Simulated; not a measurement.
# BAs (F-43m): optical mode 1 T2, moving along [110] against strain, fitted and tested on a withheld row

System: BAs (F-43m), 1 B and 1 As in the cell. From the study “BAs (F-43m): modes against uniaxial strain along [110]”.

Method: DFT LDA, scalar-relativistic, plane waves, PAW; PAW set soft_1. Settings shared by all rows: cutoff 420 eV. These are harmonic frequencies at zero temperature: anharmonic shifts, linewidths and thermal expansion are left out. The PAW files were made for PBE; the program adapts parts of them to the functional of the run, but their partial waves stay those of PBE, an approximation that was not tested in this session. Only the zone centre was solved, so an instability at another wavevector cannot show here.

Without the LO-TO term; optical modes are counted from below at rest and tracked from member to member by their patterns, and modes that stay within 0.3 cm⁻¹ of each other stand once; labels, where given, are those at rest; the edges not held and the atoms are relaxed in each cell.

The table, with one value held back:

```
strain (%)  optical mode 1 T2, moving along [110] (cm⁻¹)
        -4                                        735.17
        -3                                             ?
        -2                                        718.73
        -1                                        709.61
         0                                        699.93
         1                                        689.65
         2                                        678.89
         3                                        667.65
         4                                        655.94
```

**Question.** Choose a law, fit it, and give the withheld optical mode 1 T2, moving along [110] (strain = -3 %).

**Law.** A mode that keeps its pattern shifts smoothly with strain, linearly at first; a cubic holds the slope and its change. In symbols, ω = c0 + c1 x + c2 x² + c3 x³, x in %, with optical mode 1 T2, moving along [110] in cm⁻¹.

**Fit.** Least squares on 8 rows gives c0 = 699.908, c1 = -9.98, c2 = -0.27215 and c3 = 0.0047767.

```
strain (%)  computed      fit  computed − fit
        -4    735.17  735.168           0.002
        -2    718.73  718.741          -0.011
        -1    709.61  709.611          -0.001
         0    699.93  699.908           0.022
         1    689.65  689.661          -0.011
         2    678.89  678.898          -0.008
         3    667.65  667.648           0.002
         4    655.94  655.939           0.001
```

At zero strain the mode shifts by -9.98 cm⁻¹, or -1.43 %, for each percent of strain.

**Prediction.** At strain = -3 % the law predicts 727.270 cm⁻¹. The computed value is 727.26 cm⁻¹, 0.010 below the prediction (under 0.1 % of it). The row lies between fitted rows, so this is an interpolation. The miss is about equal to the rms residual of the fit, 0.010.

Wall times in the study that this comes from, which may hold more runs than are used here (LDA, BAs, 2 atoms, cutoff 420 eV), all on 4 threads of Arm Neoverse V2, shared host:

| run | k-mesh | runs | wall time |
| --- | --- | --- | --- |
| cell relaxation | 10×10×10 | 1 | 2.3 s |
| cell relaxation | 12×12×12 | 9 | 2.1 to 11 s each |
| DFPT phonons | 12×12×12 | 9 | 15 to 18 s each |

[Logs are printed without paths, hosts, clocks, repeated set-up lines and the standing remarks that a program may print on its own settings, such as how far it seeks lower states.]

[Hosts, paths, dates, database ids (printed as entryN), source tags and the programs' standing remarks are cut or masked in the printed files.]
